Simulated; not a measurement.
## Moving the knobs of a GW run on Te2Mo (P6_3/mmc)

Aim: change settings of a G0W0 run on Te2Mo (P6_3/mmc) and see what moves.

Main program and level: unnamed code; G0W0 on PBE, plane waves, PAW.

### Step 1. Set-up

It takes space group P6_3/mmc (No. 194, hexagonal). The conventional cell has a = 3.518 Å, b = 3.518 Å, c = 13.974 Å, α = 90.00°, β = 90.00°, γ = 120.00°. Nearest to Te lie 3 Mo at 2.72 Å. Mo has 6 Te at 2.72 Å nearest. Farther neighbours and most contacts between anions are not listed.

Structure file:

```cif
data_structure
_symmetry_space_group_name_H-M 'P6_3/mmc'
_symmetry_Int_Tables_number 194
_cell_length_a 3.5182
_cell_length_b 3.5182
_cell_length_c 13.9736
_cell_angle_alpha 90.000
_cell_angle_beta 90.000
_cell_angle_gamma 120.000
_cell_volume 149.79
loop_
_atom_site_label
_atom_site_type_symbol
_atom_site_symmetry_multiplicity
_atom_site_Wyckoff_symbol
_atom_site_fract_x
_atom_site_fract_y
_atom_site_fract_z
_atom_site_occupancy
Te1 Te 4 f 0.33333 0.66667 0.62100 1
Mo1 Mo 2 c 0.33333 0.66667 0.25000 1
```

The cell and positions come from the Crystallography Open Database and are kept as given unless a step says otherwise. Spin-orbit coupling is left out unless a step names it. The default PAW set here is soft_2. Its files were made with PBE.

### Step 2. The base run: 6×6×2 mesh, 170 empty bands, screening to 63 eV

G0W0 replaces the xc potential by the self-energy, built once from these orbitals. Only a window of levels is corrected, while the sums run over the empty bands that the input names.

Contents of input.yaml:

```yaml
crystal:
  lattice:
    - [3.5182, 0.0, 0.0]
    - [-1.7591, 3.0468505756, 0.0]
    - [0.0, 0.0, 13.9736]
  atoms:
    - { symbol: Te, position: [0.3333333333, 0.6666666667, 0.621] }
    - { symbol: Te, position: [0.6666666667, 0.3333333333, 0.121] }
    - { symbol: Te, position: [0.3333333333, 0.6666666667, 0.879] }
    - { symbol: Te, position: [0.6666666667, 0.3333333333, 0.379] }
    - { symbol: Mo, position: [0.3333333333, 0.6666666667, 0.25] }
    - { symbol: Mo, position: [0.6666666667, 0.3333333333, 0.75] }
kpoints:
  mp_grid: { grid: [6, 6, 2] }
hamiltonian:
  xc: pbe
scf:
  occupations: { method: fixed }
gw:
  n_empty_bands: 170
  ecut_chi: 63
  qp_bands: [v2, c2]
  qp_kpoints: band_edges
  screening: { model: contour_deformation }
```

Run with:

```console
> dft run input.yaml --threads 3 --pin off --max-ram 92160MiB --backend cuda --events-out ev --progress --plain --runs-dir out --devices 1 --max-vram 13GiB  # rebuilt from the run's record
```

Numbers of over 12 decimals in the logs are rounded to 6 here.

What it wrote:

```text
GPUs: using 1 of 1 available (devices: 1).
Engine: dft, x86_64-unknown-linux-gnu
Pseudopotentials: kind: paw
Pseudopotential: Te, paw, valence charge 16, recommended cutoff 420 eV (normal), Te.paw
Pseudopotential: Mo, paw, valence charge 14, recommended cutoff 420 eV (normal), Mo.paw
Functional definition: PBE
  parameter kappa = 0.804
  parameter beta = 0.066725
  exchange = pbe_x(kappa = kappa, mu = beta*pi^2/3)
  correlation = pbe_c(beta = beta)
device memory: the entry about to start is reckoned to put 2.7 GiB on a device that reports 57.5 GiB free (of which the cap on the GPU budget leaves the run 13.0 GiB)
GPU FFT provider: cuFFT
GPU libraries: cuBLAS 13.8.2, cuFFT 12.4.0, cuSOLVER 12.3.4
Crystal: 6 atoms, lattice volume = 149.789 Å³
Basis set: ecut = 420 eV, 2909 PW (Γ)
Bands: 56, of which v1, the nominal top of the filled ones, is band 46 counted from 1 (45 counted from 0)
Symmetry: 24 space group operations
Space group: P63/mmc (ITA 194), of the structure as read, at distance tolerance 5.3e-5 Å
k-points: 14 of 72
Non-local potential: Te, projectors of the file, l = 0: 2, l = 1: 2, l = 2: 2, l = 3: 2
Non-local potential: Mo, projectors of the file, l = 0: 3, l = 1: 2, l = 2: 2, l = 3: 1
PAW form: soft (Blöchl's): semilocal exchange-correlation on the pseudo side does not see the compensation charge
PAW one-centre angular grid: Te, 590 points (default); XC on 64 Gauss nodes
PAW one-centre angular grid: Mo, 590 points (default); XC on 64 Gauss nodes
Initial density: superposition of atomic densities (neutral atoms: chi_scale 0, normalization atom), corrected by the library's trained network
Initial wavefunctions: pseudopotential atomic-orbital guess
GPU buffer pool allocated for 55296 grid points (all kernels)
GPU transforms: local potential and band sums: pruned to the plane-wave sphere, on 24×24×96
Functional: x = pbe(κ = 0.804, μ = 0.219515), c = pbe(β = 0.066725)
SCF iter   1: F=—  HF=-37833.381216 eV  |F-HF|=—  |Δ(HF+E_count)|=         —  Δρ=4.19e-3  dr2=8.71e-3  ethr=1.77e-3  ⟨swp⟩=5.0  Hψ=2460  notcnv=0  defer=95
preconditioner: auto → Resta (q_TF=auto, 2.515 Å⁻¹)  ε∞=6.9  [insulator: Δε(μ)=0.830 eV  Ē_g=7.483 eV  n_scr=52 (ndim 8)  ℏωp=18.2 eV  f_vac=0.021  ε∞_Penn≈6.9]
SCF iter   2: F=—  HF=-37833.389481 eV  |F-HF|=—  |Δ(HF+E_count)|=   8.27e-3  Δρ=2.47e-3  dr2=2.99e-3  ethr=9.47e-6  ⟨swp⟩=2.4  Hψ=1199  notcnv=0  defer=112
SCF iter   3: F=—  HF=-37833.393603 eV  |F-HF|=—  |Δ(HF+E_count)|=   4.12e-3  Δρ=9.95e-4  dr2=2.69e-3  ethr=3.25e-6  ⟨swp⟩=2.0  Hψ=998  notcnv=0  defer=110
SCF iter   4: F=—  HF=-37833.393755 eV  |F-HF|=—  |Δ(HF+E_count)|=   1.53e-4  Δρ=1.22e-4  dr2=1.84e-5  ethr=2.92e-6  ⟨swp⟩=2.0  Hψ=916  notcnv=0  defer=110
[...]
E_band       = -1144.069831
  E_kinetic    = 1609.785122
  E_local      = -7394.316016  (includes V_loc(G=0)·N_el)
  E_nonlocal   = -952.600477
  E_hartree    = 4140.452821
  E_xc         = -866.129895
  E_vxc        = -877.433077  (∫ρ·V_xc dr)
  E_paw        = -25053.963139  (= ΣΔE_a)
  E_vpaw       = -1810.415581  (= ΣTr[D̂ρ^β])
  E_aug_tail   = -0.000600  (compensation charges beyond the density's cutoff)
  E_ewald      = -9316.621616
  E_smearing   = -0.000000  (= −TS)
  E_closure    = 0.000000  (closes the sum)
  Σ components = -37833.393800   (vs F -37833.393800, Δ=0.00e0)
--- Band table (eV; the first three rows and the last of 14) ---
  k-point 0: bands = [... 42 lower, 11.4630, 11.4630, 12.1533, 12.4768, 15.3790, 15.3790, 15.5118, 15.5118, ... 6 higher]
  k-point 1: bands = [... 42 lower, 11.4454, 11.4454, 12.3955, 12.3955, 15.4167, 15.4167, 15.4167, 15.4167, ... 6 higher]
  k-point 2: bands = [... 42 lower, 11.2493, 11.4875, 12.0321, 12.1938, 14.2805, 14.5480, 14.5744, 14.8163, ... 6 higher]
  k-point 13: bands = [... 42 lower, 10.4828, 10.4828, 12.2673, 12.2673, 13.4563, 13.4563, 14.1035, 14.1035, ... 6 higher]
--- G₀W₀: contour deformation, 7 samples at zero and on the imaginary axis and 1 off it, 72 q-points, 170 empty bands' worth ---
  eigenvalues of the whole cell's RPA ε∞ on this k-mesh (on a slab, of 1 + 4πα/V) = 10.7398, 20.1646, 20.1646; static W/v taken at q = 0 is 0.052552
  gw.qp_kpoints: band_edges: 13 of 14 stored k-points solved, in 1 pass; an edge of the gap read off the rows below is read off those points alone
    valence top: of the k-points left out ik 5 came nearest to being solved in a further pass, in band 46 (counted from 1, as in the quasiparticle table): it holds the edge there only if its correction is more favourable than any solved in that band by at least 0.798 eV; those differ by 0.438 eV
    conduction bottom: of the k-points left out ik 5 came nearest to being solved in a further pass, in band 47 (counted from 1, as in the quasiparticle table): it holds the edge there only if its correction is more favourable than any solved in that band by at least 0.551 eV; those differ by 0.249 eV
    ik  band        ε_KS         Σx   Σc(E_QP)       V_xc       Z   E_QP_lin       E_QP  E_QP is
     0    45     12.1533   -16.2237     1.4800   -14.7039  0.7687    12.1136    12.1136  root
     0    46     12.4768   -18.8277     0.7042   -18.5220  0.7312    12.8735    12.8754  root
     0    47     15.3790   -12.6210    -3.6776   -16.8236  0.7335    15.9138    15.9039  root
     0    48     15.3790   -12.6210    -3.6776   -16.8236  0.7335    15.9138    15.9039  root
     1    45     12.3955   -18.2145     0.9029   -17.6124  0.7393    12.6951    12.6964  root
     1    46     12.3955   -18.2145     0.9029   -17.6124  0.7393    12.6951    12.6964  root
     1    47     15.4167   -12.5953    -3.7030   -16.8153  0.7312    15.9429    15.9337  root
     1    48     15.4167   -12.5953    -3.7030   -16.8153  0.7312    15.9429    15.9337  root
[...]
13    45     12.2673   -18.0639     0.5966   -17.8507  0.7232    12.6489    12.6508  root
    13    46     12.2673   -18.0639     0.5966   -17.8507  0.7232    12.6489    12.6508  root
    13    47     13.4563   -15.3359    -3.6104   -19.6408  0.7166    14.1640    14.1507  root
    13    48     13.4563   -15.3359    -3.6104   -19.6408  0.7166    14.1640    14.1507  root
[key lines of the parts left out:]
SCF converged after 7 iterations
Free energy (F): -37833.393800 eV
Fermi energy:    12.476785 eV
```

Wall time 18 s (1 × NVIDIA H100 80GB HBM3 (shared by 6 runs) with 3 threads of AMD EPYC 7R13 (Zen 3), shared host); peak memory 1.3 GiB; 23 s of CPU time.

The column dr2 measures how far the density is from self-consistency, as an energy; F and HF (Harris–Foulkes) agree once it is small.

Numbers from this step:

```yaml
bands_summed: 216
rpa_eps_infinity_on_this_mesh_eigenvalues: 10.74, 20.16, 20.16
plane_waves_in_the_screening_matrix: 163
q_points_in_the_mesh: 72
g0w0_gap_on_the_mesh: 0.9466 eV
k_of_the_valence_top: 0, 0, 0
k_of_the_conduction_bottom: 0.1667, 0.1667, 0
starting_gap_on_the_mesh: 0.8260 eV
z_at_the_valence_top: 0.7312
z_at_the_conduction_bottom: 0.7429
least_direct_g0w0_gap_on_the_computed_points: 1.309 eV
```

The gap on the mesh goes from 0.83 eV to 0.95 eV, a correction of +0.12 eV. Between the two edge states, bare exchange in place of the xc potential would open the gap by 4.04 eV, and correlation takes back 3.92 eV.

### Step 3. Variant: static remainder

This step: G0W0 on PBE, plane waves, norm-conserving pseudopotentials.

input.yaml, as its differences from that of step 2:

```diff
@@ -16,2 +16,3 @@
   xc: pbe
+  pseudopotentials: { kind: nc }
 scf:
@@ -19,4 +20,4 @@
 gw:
-  n_empty_bands: 170
-  ecut_chi: 63
+  n_empty_bands: 158
+  ecut_chi: 100
   qp_bands: [v2, c2]
@@ -24 +25,2 @@
   screening: { model: contour_deformation }
+  static_remainder: true
```

What it wrote:

```text
Warning: gw takes pair_densities: pseudo, which can misplace gaps by tens of per cent, since gw.static_remainder lacks the terms of the atoms
GPUs: using 1 of 1 available (devices: 1).
[...]
GPU FFT provider: cuFFT
GPU libraries: cuBLAS 13.8.2, cuFFT 12.4.0, cuSOLVER 12.3.4
Crystal: 6 atoms, lattice volume = 149.789 Å³
Basis set: ecut = 1120 eV, 12821 PW (Γ)
Bands: 56, of which v1, the nominal top of the filled ones, is band 46 counted from 1 (45 counted from 0)
[... 1 set-up line as in the run before ...]
[...]
k-points: 14 of 72
[...]
GPU buffer pool allocated for 256000 grid points (all kernels)
[...]
SCF iter   1: F=—  HF=-15232.094705 eV  |F-HF|=—  |Δ(HF+E_count)|=         —  Δρ=5.54e-2  dr2=6.34e0  ethr=3.10e-3  ⟨swp⟩=5.1  Hψ=2505  notcnv=0  defer=94
[...]
SCF iter   9: F=-15230.651256 eV  HF=-15230.651256 eV  |F-HF|=1.00e-7  |Δ(HF+E_count)|=   2.08e-6  Δρ=7.71e-6  dr2=8.79e-8  ethr=1.09e-10  ⟨swp⟩=11.3  Hψ=3990  notcnv=0
SCF 1 converged in 9 iterations: F = -15230.651256 eV  dr2 = 8.79e-8
[...]
NSCF: frozen V_eff on 14 k-points
[...]
G₀W₀ screening: q 1/14
[... further progress lines ...]
SCF converged after 9 iterations
Free energy (F): -15230.651256 eV
[...]
Internal energy: -15230.651256 eV  (E = F + TS)
E sigma→0 (E₀):  -15230.651256 eV
Fermi energy:    12.782871 eV
[...]
--- Band table (eV; the first three rows and the last of 14) ---
  k-point 0: bands = [... 42 lower, 11.7628, 11.7628, 12.4611, 12.7829, 15.6762, 15.6762, 15.8086, 15.8086, ... 6 higher]
  k-point 1: bands = [... 42 lower, 11.7452, 11.7452, 12.7018, 12.7018, 15.7138, 15.7138, 15.7138, 15.7138, ... 6 higher]
  k-point 2: bands = [... 42 lower, 11.5519, 11.7888, 12.3375, 12.5045, 14.5791, 14.8449, 14.8734, 15.1116, ... 6 higher]
  k-point 13: bands = [... 42 lower, 10.7946, 10.7946, 12.5679, 12.5679, 13.7559, 13.7559, 14.4069, 14.4069, ... 6 higher]
[...]
static-remainder magnitude (band-truncation diagnostic): 1.3293 eV
[...]
0    45     12.4611   -15.1724     1.6645   -12.6115  0.7664    11.5416    11.5648  root
     0    46     12.7829   -16.7015     0.3925   -15.9918  0.7267    12.4641    12.4656  root
     0    47     15.6762   -11.0161    -3.5990   -14.1848  0.7297    15.2514    15.2458  root
     0    48     15.6762   -11.0161    -3.5990   -14.1848  0.7297    15.2514    15.2458  root
     1    45     12.7018   -16.3416     0.7043   -15.1948  0.7353    12.2558    12.2593  root
     1    46     12.7018   -16.3416     0.7043   -15.1948  0.7353    12.2558    12.2593  root
     1    47     15.7138   -10.9870    -3.6202   -14.1681  0.7275    15.2804    15.2747  root
     1    48     15.7138   -10.9870    -3.6202   -14.1681  0.7275    15.2804    15.2747  root
[...]
13    45     12.5679   -16.0553     0.2629   -15.5649  0.7186    12.3394    12.3403  root
    13    46     12.5679   -16.0553     0.2629   -15.5649  0.7186    12.3394    12.3403  root
    13    47     13.7559   -12.8630    -4.0254   -16.9253  0.7111    13.7929    13.7928  root
    13    48     13.7559   -12.8630    -4.0254   -16.9253  0.7111    13.7929    13.7928  root
```

It took 61 s on 1 × NVIDIA H100 80GB HBM3 (shared by 6 runs) with 3 threads; peak memory 2 GiB.

Against the base:

```
              setting         base          variant
                files  default PAW  norm-conserving
          empty bands          170              158
screening cutoff (eV)           63              100
     static remainder            -             true
```

```
                                    quantity  variant   base
                    starting gap on the mesh    0.820  0.826
                        G0W0 gap on the mesh    1.010  0.947
least direct G0W0 gap on the computed points    1.314  1.309
                        Z at the valence top    0.718  0.731
                  Z at the conduction bottom    0.739  0.743
```

### Step 4. What came out

| Item | Value |
| --- | --- |
| base | 0.95 eV, 18 s |
| static remainder | 1.01 eV, 61 s |

In words: Static remainder: the gap moves by +0.06 eV and the time by a factor of 3.5 (the plane-wave cutoff goes from 420 to 1120 eV); such settings are too crude to quote. The variant differs from the base in files, empty bands, screening cutoff and static remainder together, so the change can't be laid to one of them. This option needs pseudo pair densities, which the log warns can misplace gaps. All runs here use a coarse mesh and modest cutoffs; they test settings and are not final values. The 6×6×2 mesh is coarse for this cell (its supercell is 21 Å along the shortest edge). The RPA ε∞ on it, from the PBE start, is 10.74 and 20.16; such meshes misread the long-range screening, most where the gap is narrow. The many-body steps are scalar-relativistic: spin-orbit coupling is not in them.

[Paths, hosts, dates, memory and timing lines, banners, echoed tables and standing remarks are left out of the program output.]

[Logs are printed without paths, hosts, clocks, repeated set-up lines and the standing remarks that a program may print on its own settings, such as how far it seeks lower states.]

[Runs of the session that timed out or met a known fault of the program may be left out.]

[Cells called generated may have been cut or substituted from an entry of the Crystallography Open Database or the Materials Project.]

[Hosts, paths, dates, database ids (printed as entryN), source tags and the programs' standing remarks are cut or masked in the printed files.]
